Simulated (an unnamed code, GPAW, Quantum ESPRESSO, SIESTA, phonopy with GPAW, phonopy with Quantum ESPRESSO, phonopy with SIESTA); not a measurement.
**BP (F-43m): modes at Γ in several programs**

Wanted: relaxed cell and Γ modes of BP (F-43m), from more than one program.

Program: the unnamed code. Level of theory: DFT PBE, scalar-relativistic, plane waves, PAW (first level). Results are calculated unless marked as measured.

### 1. Starting point

Symmetry: F-43m, No. 216, cubic system. The conventional cell has a = 4.538 Å, b = 4.538 Å, c = 4.538 Å, α = 90.00°, β = 90.00°, γ = 90.00°. Nearest to B lie 4 P at 1.97 Å. Nearest to P lie 4 B at 1.97 Å. Farther neighbours are not listed.

### 2. A first look

A cheap run with smearing and empty bands tells whether the crystal has a gap, which sets the smearing width and the k meshes later on.

Contents of input.yaml:

```yaml
crystal:
  lattice:
    - [0.0, 2.269, 2.269]
    - [2.269, 0.0, 2.269]
    - [2.269, 2.269, 0.0]
  atoms:
    - { symbol: B, position: [0.0, 0.0, 0.0] }
    - { symbol: P, position: [0.25, 0.25, 0.25] }
kpoints:
  mp_grid: { grid: [6, 6, 6] }
hamiltonian:
  xc: pbe
scf:
  occupations: { method: gaussian, width: 0.1 }
output:
  forces: true
  stress: true
  eigenvalues: true
```

The run is started by

```
> dft run input.yaml --threads 2 --pin off --max-ram 5120MiB --backend cpu --events-out ev --progress --plain --runs-dir out
```

Numbers of over 12 decimals in the logs are rounded to 6 here.

The log of the run:

```text
Engine: dft, aarch64-unknown-linux-gnu
Pseudopotentials: kind: paw
Pseudopotential: B, paw, valence charge 3, recommended cutoff 420 eV (normal), B.paw
Pseudopotential: P, paw, valence charge 5, recommended cutoff 420 eV (normal), P.paw
Functional definition: PBE
  parameter kappa = 0.804
  parameter beta = 0.066725
  exchange = pbe_x(kappa = kappa, mu = beta*pi^2/3)
  correlation = pbe_c(beta = beta)
Crystal: 2 atoms, lattice volume = 23.363 Å³
Basis set: ecut = 420 eV, 459 PW (Γ), exchange–correlation on 48×48×48 points (8 copies of the dense FFT grid, shifted against one another)
Bands: 8, of which v1, the nominal top of the filled ones, is band 4 counted from 1 (3 counted from 0)
Symmetry: 24 space group operations
Space group: F-43m (ITA 216), of the structure as read, at distance tolerance 2.9e-5 Å
k-points: 16 of 216 (time reversal used)
Non-local potential: B, projectors of the file, l = 0: 2, l = 1: 2, l = 2: 1
[...]
E_aug_tail   = 0.000001  (compensation charges beyond the density's cutoff)
  E_ewald      = -285.491518
  E_smearing   = -0.000000  (= −TS)
  E_closure    = -0.000000  (closes the sum)
  Σ components = -912.429379   (vs F -912.429379, Δ=0.00e0)
--- Forces (eV/Å), atoms counted from 1 ---
  atom   1  B      0.00000000    -0.00000000     0.00000000
  atom   2  P     -0.00000000     0.00000000     0.00000000
  max |Σ_I F_I| component: 3.33e-16 eV/Å
--- Stress (GPa, compression-positive) ---
        1.259042      -0.000000      -0.000000
       -0.000000       1.259042       0.000000
       -0.000000       0.000000       1.259042
  P = ⅓ Tr σ = 1.2590 GPa (12.590 kbar)
--- Band table (eV; the first three rows and the last of 16) ---
  k-point 0: bands = ["-6.1884", "9.2705", "9.2705", "9.2705", "12.6718", "12.6718", "12.6718", "16.6423"]
  k-point 1: bands = ["-5.6909", "6.4355", "8.6061", "8.6061", "13.2874", "13.5739", "13.5739", "17.9293"]
  k-point 2: bands = ["-4.2742", "2.5402", "7.8028", "7.8028", "13.1631", "14.1222", "14.1222", "19.3725"]
  k-point 15: bands = ["-1.1349", "1.0464", "3.9712", "4.0952", "13.0960", "13.7147", "18.3675", "19.0322"]
[key lines of the parts left out:]
SCF converged after 7 iterations
Free energy (F): -912.429379 eV
Fermi energy:    9.937010 eV
```

Wall time 0.43 s (2 threads of Arm Neoverse V1, shared host); peak memory 0.24 GiB; 0.72 s of CPU time.

Numbers from this step:

* pressure: 1.259 GPa
* gap on the k-mesh: 1.333 eV
* volume per atom: 11.68 Å³

A gap of 1.3 eV opens on this mesh, so the crystal is taken as an insulator; the start stands at 1.3 GPa.

### 3. Relaxing the cell and atoms

Harmonic phonons need atoms free of forces, and the cell at zero pressure is wanted, so the reference level first brings cell and atoms to rest.

input.yaml, the sections that differ from step 2:

```yaml
kpoints:
  mp_grid: { grid: [8, 8, 8] }
scf:
  occupations: { method: gaussian, width: 0.02 }
relax:
  adjacent_minimum: "off"
  f_tol: 0.005
  max_steps: 80
  cell: { stress_tol: 0.05 }
# crystal, hamiltonian, output: as in step 2
```

The log of the run:

```text
[...]
Crystal: 2 atoms, lattice volume = 23.363 Å³
Basis set: ecut = 420 eV, 459 PW (Γ), exchange–correlation on 48×48×48 points (8 copies of the dense FFT grid, shifted against one another)
Bands: 8, of which v1, the nominal top of the filled ones, is band 4 counted from 1 (3 counted from 0)
Symmetry: 24 space group operations
[...]
k-points: 29 of 512 (time reversal used)
[...]
SCF iter   1: F=—  HF=-912.444486 eV  |F-HF|=—  |Δ(HF+E_count)|=         —  Δρ=1.54e-3  dr2=4.88e-4  ethr=1.77e-3  ⟨swp⟩=6.2  Hψ=2168  notcnv=0
[...]
SCF iter   6: F=-912.444578 eV  HF=-912.444578 eV  |F-HF|=3.86e-8  |Δ(HF+E_count)|=   1.57e-7  Δρ=1.34e-5  dr2=5.34e-8  ethr=1.25e-9  ⟨swp⟩=3.9  Hψ=1260  notcnv=0
SCF 1 converged in 6 iterations: F = -912.444578 eV  dr2 = 5.34e-8
[...]
relax step   1: F+E_penalty+E_count = -912.44457806 eV  Δ(F+E_penalty+E_count) = +0.000e0 eV  max|allowed force component| = 3.608e-16 eV/Å  Δτ_max = 0.0000 Å  P = +1.148 GPa  Ω = 23.363 Å³  (6 SCF iters, dr2 threshold 1.00e-7 eV, accepted)
[...]
relax step   2: F+E_penalty+E_count = -912.44496792 eV  Δ(F+E_penalty+E_count) = -3.899e-4 eV  max|allowed force component| = 1.064e-16 eV/Å  Δτ_max = 0.0000 Å  P = +0.507 GPa  Ω = 23.453 Å³  energy of the carried Pulay correction = -7.361e-5 eV  (4 SCF iters, dr2 threshold 2.00e-7 eV, accepted)
[...]
relax step   4: F+E_penalty+E_count = -912.44513764 eV  Δ(F+E_penalty+E_count) = -1.133e-4 eV  max|allowed force component| = 9.714e-17 eV/Å  Δτ_max = 0.0000 Å  P = +0.014 GPa  Ω = 23.525 Å³  stress off target by 1.44e-2 GPa  SCF on the basis re-selected at this cell (its energy is not comparable with the rows above)  (5 SCF iters)
basis re-selected at this cell: Δ(F+E_penalty+E_count) = -1.133e-4 eV, ΔP = +0.008 GPa vs the last step (what re-selecting the basis moved, of the pressure what is left beyond the Pulay correction that the steps carried, after the strain that the cell walked since its last selection, with what the two solves' SCF thresholds leave and, on support functions, any second-order correction that the steps lacked; it is no m [...]
SCF converged after 5 iterations
Free energy (F): -912.445138 eV
[...]
Internal energy: -912.445138 eV  (E = F + TS)
E sigma→0 (E₀):  -912.445138 eV
Fermi energy:    9.811931 eV
[...]
--- Stress (GPa, compression-positive) ---
        0.014373       0.000000       0.000000
       -0.000000       0.014373       0.000000
        0.000000       0.000000       0.014373
  P = ⅓ Tr σ = 0.0144 GPa (0.144 kbar)
--- Band table (eV; the first three rows and the last of 29) ---
[...]
--- Relaxed structure (3 steps of the walk, 3 accepted, 1 SCFs on fresh bases) ---
  F+E_penalty+E_count = -912.44513764 eV   max|allowed force component| = 9.714e-17 eV/Å   (the final SCF, on the basis selected at the relaxed cell)
  cell:  # Å, volume = 23.5248 Å³
    - [0, 2.274219, 2.274219]
    - [2.274219, 0, 2.274219]
    - [2.274219, 2.274219, 0]
  atoms:
    - { symbol: B, position: [0, 0, 0] }
    - { symbol: P, position: [0.25, 0.25, 0.25] }
```

Run time: 2.4 s. Hardware: 2 threads; peak memory 0.27 GiB.

Step by step:

```
step  energy less that of the first step (eV)  largest force component (eV/Å)  pressure (GPa)  volume (Å³)
   1                                   0.0000                          0.0000            1.15        23.36
   2                                  -0.0004                          0.0000            0.51        23.45
   3                                  -0.0004                          0.0000            0.01        23.52
  4*                                  -0.0006                          0.0000            0.01        23.52
```

Relaxation steps marked * repeat the geometry before them on a plane-wave basis chosen anew for their cell, so energy and pressure can jump there.

The run keeps the 24 symmetry operations that it works with, so distortions that break them were not tested.

```
conventional cell, symmetrised  before  after  change
                         a (Å)   4.538  4.548  +0.2 %
                         b (Å)   4.538  4.548  +0.2 %
                         c (Å)   4.538  4.548  +0.2 %
              volume (Å³/atom)   11.68  11.76  +0.7 %
```

The relaxed structure:

```
B P
1.0
     0.00000    2.27422    2.27422
     2.27422    0.00000    2.27422
     2.27422    2.27422    0.00000
B P
1 1
Direct
  0.00000 0.00000 0.00000
  0.25000 0.25000 0.25000
```

Worked out from the results:

| Property | Result |
| --- | --- |
| pressure | 0.01437 GPa |
| gap on the k-mesh | 1.281 eV |
| volume per atom | 11.76 Å³ |

### 4. Tight relaxation

Linear response wants forces and stress near zero, so the relaxation is tightened. Mesh or smearing change with it, which can move the cell a little.

input.yaml, the sections that differ from step 3:

```yaml
crystal:
  lattice:
    - [0.0, 2.2742185956, 2.2742185956]
    - [2.2742185956, 0.0, 2.2742185956]
    - [2.2742185956, 2.2742185956, 0.0]
  atoms:
    - { symbol: B, position: [0.0, 0.0, 0.0] }
    - { symbol: P, position: [0.25, 0.25, 0.25] }
scf:
  occupations: { method: fixed }
relax:
  adjacent_minimum: "off"
  f_tol: 0.001
  max_steps: 60
  cell: { stress_tol: 0.01 }
# kpoints, hamiltonian, output: as in step 3
```

The log of the run:

```text
[...]
Crystal: 2 atoms, lattice volume = 23.525 Å³
Basis set: ecut = 420 eV, 459 PW (Γ), exchange–correlation on 48×48×48 points (8 copies of the dense FFT grid, shifted against one another)
Bands: 8, of which v1, the nominal top of the filled ones, is band 4 counted from 1 (3 counted from 0)
Symmetry: 24 space group operations
[...]
k-points: 29 of 512 (time reversal used)
[...]
SCF iter   1: F=—  HF=-912.445050 eV  |F-HF|=—  |Δ(HF+E_count)|=         —  Δρ=1.53e-3  dr2=4.97e-4  ethr=1.77e-3  ⟨swp⟩=5.0  Hψ=1692  notcnv=0  defer=53
[...]
SCF iter   6: F=-912.445138 eV  HF=-912.445138 eV  |F-HF|=4.50e-8  |Δ(HF+E_count)|=   1.87e-7  Δρ=1.43e-5  dr2=6.20e-8  ethr=1.25e-9  ⟨swp⟩=7.8  Hψ=1581  notcnv=0
SCF 1 converged in 6 iterations: F = -912.445138 eV  dr2 = 6.20e-8
[...]
relax step   1: F+E_penalty+E_count = -912.44513761 eV  Δ(F+E_penalty+E_count) = +0.000e0 eV  max|allowed force component| = 3.701e-16 eV/Å  Δτ_max = 0.0000 Å  P = +0.016 GPa  Ω = 23.525 Å³  (6 SCF iters, dr2 threshold 1.00e-7 eV, accepted)
[...]
relax step   2: F+E_penalty+E_count = -912.44513666 eV  Δ(F+E_penalty+E_count) = +9.512e-7 eV  max|allowed force component| = 1.342e-16 eV/Å  Δτ_max = 0.0000 Å  P = +0.005 GPa  Ω = 23.526 Å³  energy of the carried Pulay correction = -1.056e-6 eV  (3 SCF iters, dr2 threshold 6.45e-10 eV, accepted)
[...]
relax step   3: F+E_penalty+E_count = -912.44513666 eV  Δ(F+E_penalty+E_count) = -4.070e-11 eV  max|allowed force component| = 9.714e-17 eV/Å  Δτ_max = 0.0000 Å  P = +0.005 GPa  Ω = 23.526 Å³  stress off target by 5.49e-3 GPa  SCF on the basis re-selected at this cell (its energy is not comparable with the rows above)  (7 SCF iters)
[...]
SCF converged after 7 iterations
Free energy (F): -912.445137 eV
[...]
Internal energy: -912.445137 eV  (E = F + TS)
E sigma→0 (E₀):  -912.445137 eV
Fermi energy:    9.170568 eV
[...]
--- Stress (GPa, compression-positive) ---
        0.005486      -0.000000      -0.000000
       -0.000000       0.005486       0.000000
       -0.000000       0.000000       0.005486
  P = ⅓ Tr σ = 0.0055 GPa (0.055 kbar)
--- Band table (eV; the first three rows and the last of 29) ---
[...]
--- Relaxed structure (2 steps of the walk, 2 accepted, 1 SCFs on fresh bases) ---
[...]
cell:  # Å, volume = 23.5261 Å³
    - [0, 2.274260, 2.274260]
    - [2.274260, 0, 2.274260]
    - [2.274260, 2.274260, 0]
  atoms:
    - { symbol: B, position: [0, 0, 0] }
    - { symbol: P, position: [0.25, 0.25, 0.25] }
```

It took 1.8 s on 2 threads; peak memory 0.27 GiB; 3.2 s of CPU time.

Little changed from the start: no atom moved by 0.005 Å and no cell edge by 0.1 %.

Worked out from the results:

```
pressure          : 0.005486 GPa
gap on the k-mesh : 1.282 eV
```

The pressure is down to 0.005 GPa, small enough for phonons.

### 5. Linear response in the unnamed code

Linear response needs no supercell and no finite shift, so it serves as the reference. The response to a field is asked too, for the Born charges and infrared strengths.

input.yaml, the sections that differ from step 4:

```yaml
crystal:
  lattice:
    - [0.0, 2.2742601644, 2.2742601644]
    - [2.2742601644, 0.0, 2.2742601644]
    - [2.2742601644, 2.2742601644, 0.0]
  atoms:
    - { symbol: B, position: [0.0, 0.0, 0.0] }
    - { symbol: P, position: [0.25, 0.25, 0.25] }
output:
  eigenvalues: true
phonons:
  method: dfpt
  dielectric: true
  rigid_motions: translations
# kpoints, hamiltonian, scf: as in step 4
# relax: removed
```

The log of the run:

```text
[...]
Crystal: 2 atoms, lattice volume = 23.526 Å³
Basis set: ecut = 420 eV, 459 PW (Γ), exchange–correlation on 48×48×48 points (8 copies of the dense FFT grid, shifted against one another)
Bands: 8, of which v1, the nominal top of the filled ones, is band 4 counted from 1 (3 counted from 0)
Symmetry: 24 space group operations
k-points: 95 of 512 (irreducible under 4 space group operations, time reversal used)
[...]
SCF iter   1: F=—  HF=-912.445055 eV  |F-HF|=—  |Δ(HF+E_count)|=         —  Δρ=1.53e-3  dr2=5.00e-4  ethr=1.77e-3  ⟨swp⟩=5.0  Hψ=5545  notcnv=0  defer=180
[...]
SCF iter   8: F=-912.445137 eV  HF=-912.445137 eV  |F-HF|=3.87e-12  |Δ(HF+E_count)|=  5.08e-10  Δρ=1.38e-7  dr2=5.49e-12  ethr=1.25e-12  ⟨swp⟩=9.4  Hψ=5789  notcnv=0
SCF 1 converged in 8 iterations: F = -912.445137 eV  dr2 = 5.49e-12
[...]
DFPT response loops at Γ: preconditioner auto → none (the input reference at scf.mixing.eps_inf says where Resta's filter doesn't serve); β = 0.50; Broyden in place of MSR1
── the response to a field inside a basis, on 8×8×8 k-points: an SCF that follows is theirs, and a resumed run solves both again ──
Bands: 5, of which v1, the nominal top of the filled ones, is band 4 counted from 1 (3 counted from 0)
k-points: 60 of 512 (irreducible under 6 space group operations, time reversal used)
[...]
Eigensolver: Dense (60 Hₖ)
SCF iter   1: F=—  HF=-912.447715 eV  |F-HF|=—  |Δ(HF+E_count)|=         —  Δρ=1.51e-4  dr2=1.47e-6  ethr=1.00e-1
[...]
SCF iter   3: F=-912.447718 eV  HF=-912.447718 eV  |F-HF|=4.96e-9  |Δ(HF+E_count)|=   6.43e-7  Δρ=7.79e-6  dr2=3.76e-9  ethr=3.53e-9
SCF 1 converged in 3 iterations: F = -912.447718 eV  dr2 = 3.76e-9
[...]
WARN: field response: ε∞ stands inside a basis, on 8×8×8 points; the force constants stand on the 8×8×8 k-mesh, whose period is 12.09 times the interband length at k = (0.0000, 0.0000, 0.0000), direct gap 3.393 eV, under 14: take them and everything formed from them as unconverged, and compare with a denser kpoints.mp_grid
SCF converged after 8 iterations
Free energy (F): -912.445137 eV
[...]
Internal energy: -912.445137 eV  (E = F + TS)
E sigma→0 (E₀):  -912.445137 eV
Fermi energy:    9.170567 eV
[...]
--- Band table (eV; the first three rows and the last of 95) ---
[...]
--- Phonons (Γ-DFPT): 2 representative perturbations + reference, on 95 of 512 k-points (Σ response iterations 6) ---
  k mesh reduced under 4 symmetry operations, with k and −k counted as one. Each operation leaves every solved perturbation unchanged. A smaller set is not considered because the run solves the response to a homogeneous field
  ASR residual: 4.651e-5 → 0.000e0 eV/Å²; symmetrization residual: 1.527e-7 eV/Å²
  ASR residual per site (eV/Å²): 3.24e-5 4.65e-5
  Γ frequencies (cm⁻¹): 0.00 0.00 0.00 799.80 799.80 799.80
  ε∞ (high-frequency dielectric tensor):
        9.157584     0.000000    -0.000000
        0.000000     9.157584     0.000000
       -0.000000     0.000000     9.157584
  ε⁰ (static dielectric tensor: ions relaxed, cell fixed):
        9.256113     0.000000    -0.000000
        0.000000     9.256113     0.000000
       -0.000000     0.000000     9.256113
  ε⁰ − ε∞ (ionic part):
        0.098529     0.000000     0.000000
        0.000000     0.098529     0.000000
        0.000000     0.000000     0.098529
  softest optical mode at Γ: 799.80 cm⁻¹; the repairs (sum rule, projections) moved no ω² at Γ by more than (0.92 cm⁻¹)²
  Born effective charges Z* (e; rows j = field, columns β = displacement):
    site 0:
        -0.49140   -0.00000   -0.00000
         0.00000   -0.49140    0.00000
         0.00000   -0.00000   -0.49140
    site 1:
         0.49140    0.00000    0.00000
        -0.00000    0.49140   -0.00000
        -0.00000    0.00000    0.49140
  Z* charge neutrality: 1.356e-4 e pre-enforcement
  solved inside a basis spanned on kpoints, on 8×8×8 k-points, its susceptibility summed on 12×12×12: ε∞ is read to err by 3.0e-2, Z* by 5.5e-3 e (field_mesh: kpoints solves on kpoints); Z* is corrected for what the basis lacks
  optical modes at Γ without the LO–TO term, one row a degenerate level:
      ω (cm⁻¹)  modes    IR ((D/Å)²/amu)
        799.80      3             2.0856
  optical modes at Γ + LO–TO along q̂ = [1.0000, 0.0000, 0.0000]:
      ω (cm⁻¹)  modes    IR ((D/Å)²/amu)
        799.80      2             1.3904
        804.09      1             0.6952
  optical modes at Γ + LO–TO along q̂ = [0.0000, 1.0000, 0.0000]:
      ω (cm⁻¹)  modes    IR ((D/Å)²/amu)
        799.80      2             1.3904
        804.09      1             0.6952
  optical modes at Γ + LO–TO along q̂ = [0.0000, 0.0000, 1.0000]:
      ω (cm⁻¹)  modes    IR ((D/Å)²/amu)
        799.80      2             1.3904
        804.09      1             0.6952
```

Elapsed: 9.6 s, on 2 threads; peak memory 0.37 GiB.

Worked out from the results:

```
sum-rule residual before enforcement             : 4.65e-5 eV/Å²
miss of the charge sum rule                      : 1.36e-4 e
estimated error of the dielectric tensor         : 0.02992
estimated error of the Born charges              : 0.005543 e
highest optical zone-centre mode (no LO-TO term) : 799.8 cm⁻¹
lowest optical zone-centre mode                  : 799.8 cm⁻¹
mean high-frequency dielectric constant          : 9.158
largest Born charge in size (third of the trace) : 0.4914 e
mean static dielectric constant                  : 9.256
highest mode moved by the LO-TO term             : 804.1 cm⁻¹
```

No LO-TO term; unit eigenvectors of the mass-weighted matrix. Modes at Γ, with each element's share of the kinetic energy:

```
mode  frequency (cm⁻¹)  symmetry  B %  P %
   1               0.0        T2   26   74
   2               0.0        T2   26   74
   3               0.0        T2   26   74
   4             799.8        T2   74   26
   5             799.8        T2   74   26
   6             799.8        T2   74   26
```

Displacements in mode 5 (799.8 cm⁻¹), the largest set to 1:
```
B1   0.00  1.00  0.00
P2   0.00 -0.35  0.00
```

Transverse modes. Lines of the infrared spectrum (strongest = 100):

```
position (cm⁻¹)  label  IR intensity ((D/Å)²/amu), degenerate modes summed, relative
            800     T2                                                           100
```

The lowest optical mode at Γ lies at 800 cm⁻¹.

### 6. Relaxing the cell, GPAW PBE

A level has its own equilibrium cell, which is sought here; levels that aren't relaxed below take the first one's cell. Plane waves don't move with the atoms and converge with the cutoff; the PAW setups add fixed atomic parts.

This step: DFT PBE, scalar-relativistic, plane waves, GPAW PAW setups (GPAW 26.7.0).

Contents of relax.py:

```python
import os
import numpy as np
from ase.io import read, write
from gpaw import GPAW, PW, FermiDirac
from ase.constraints import FixSymmetry
from ase.optimize import BFGS
from ase.filters import FrechetCellFilter

def calculator(label):
    return GPAW(mode=PW(850), xc='PBE', kpts={'size': (8, 8, 8), 'gamma': True}, occupations=FermiDirac(0.01),
                convergence={'forces': 1e-4, 'density': 1e-7}, maxiter=200, txt=label + '.txt')

atoms = read('POSCAR')
atoms.set_constraint(FixSymmetry(atoms, symprec=1e-3))
atoms.calc = calculator('relax')
opt = BFGS(FrechetCellFilter(atoms), trajectory='relax.traj')
if not opt.run(fmax=0.002, steps=80):
    raise RuntimeError('relaxation not converged')
print('cell', atoms.cell.cellpar().round(4), 'volume per atom', round(atoms.get_volume() / len(atoms), 4))
```

Contents of POSCAR:

```
B  P 
 1.0000000000000000
    -0.0000000000000000    2.2742601644156069    2.2742601644156069
     2.2742601644156069    0.0000000000000000    2.2742601644156069
     2.2742601644156069    2.2742601644156069    0.0000000000000000
 B   P  
   1   1
Direct
 -0.0000000000000000  0.0000000000000000  0.0000000000000000
  0.2500000000000000  0.2500000000000000  0.2500000000000000
```

The run is started by

```
> mpirun -n 2 gpaw python relax.py
```

The log of the run:

```text
[clock times left out]
Step          Energy          fmax
BFGS:    0      -12.895303        0.018861
BFGS:    1      -12.895321        0.014019
BFGS:    2      -12.895341        0.000011
cell [ 3.218  3.218  3.218 60.    60.    60.   ] volume per atom 11.7816
cell [ 3.218  3.218  3.218 60.    60.    60.   ] volume per atom 11.7816
```

Little changed from the start: no atom moved by 0.005 Å and no cell edge by 0.1 %.

Worked out from the results:

* volume per atom: 11.78 Å³

Its volume is 0.2 % above that of the first level. The cutoff is raised for this step, since the stress converges more slowly than the forces and a low one would shrink the cell.

(Continued in part 2 of 3.)

[Host names and launcher messages were left out of these logs when they were recorded.]

[Logs are printed without paths, hosts, clocks, repeated set-up lines and the standing remarks that a program may print on its own settings, such as how far it seeks lower states.]

[Hosts, paths, dates, database ids (printed as entryN), source tags and the programs' standing remarks are cut or masked in the printed files.]

[This study's Quantum ESPRESSO runs used version 7.5.]
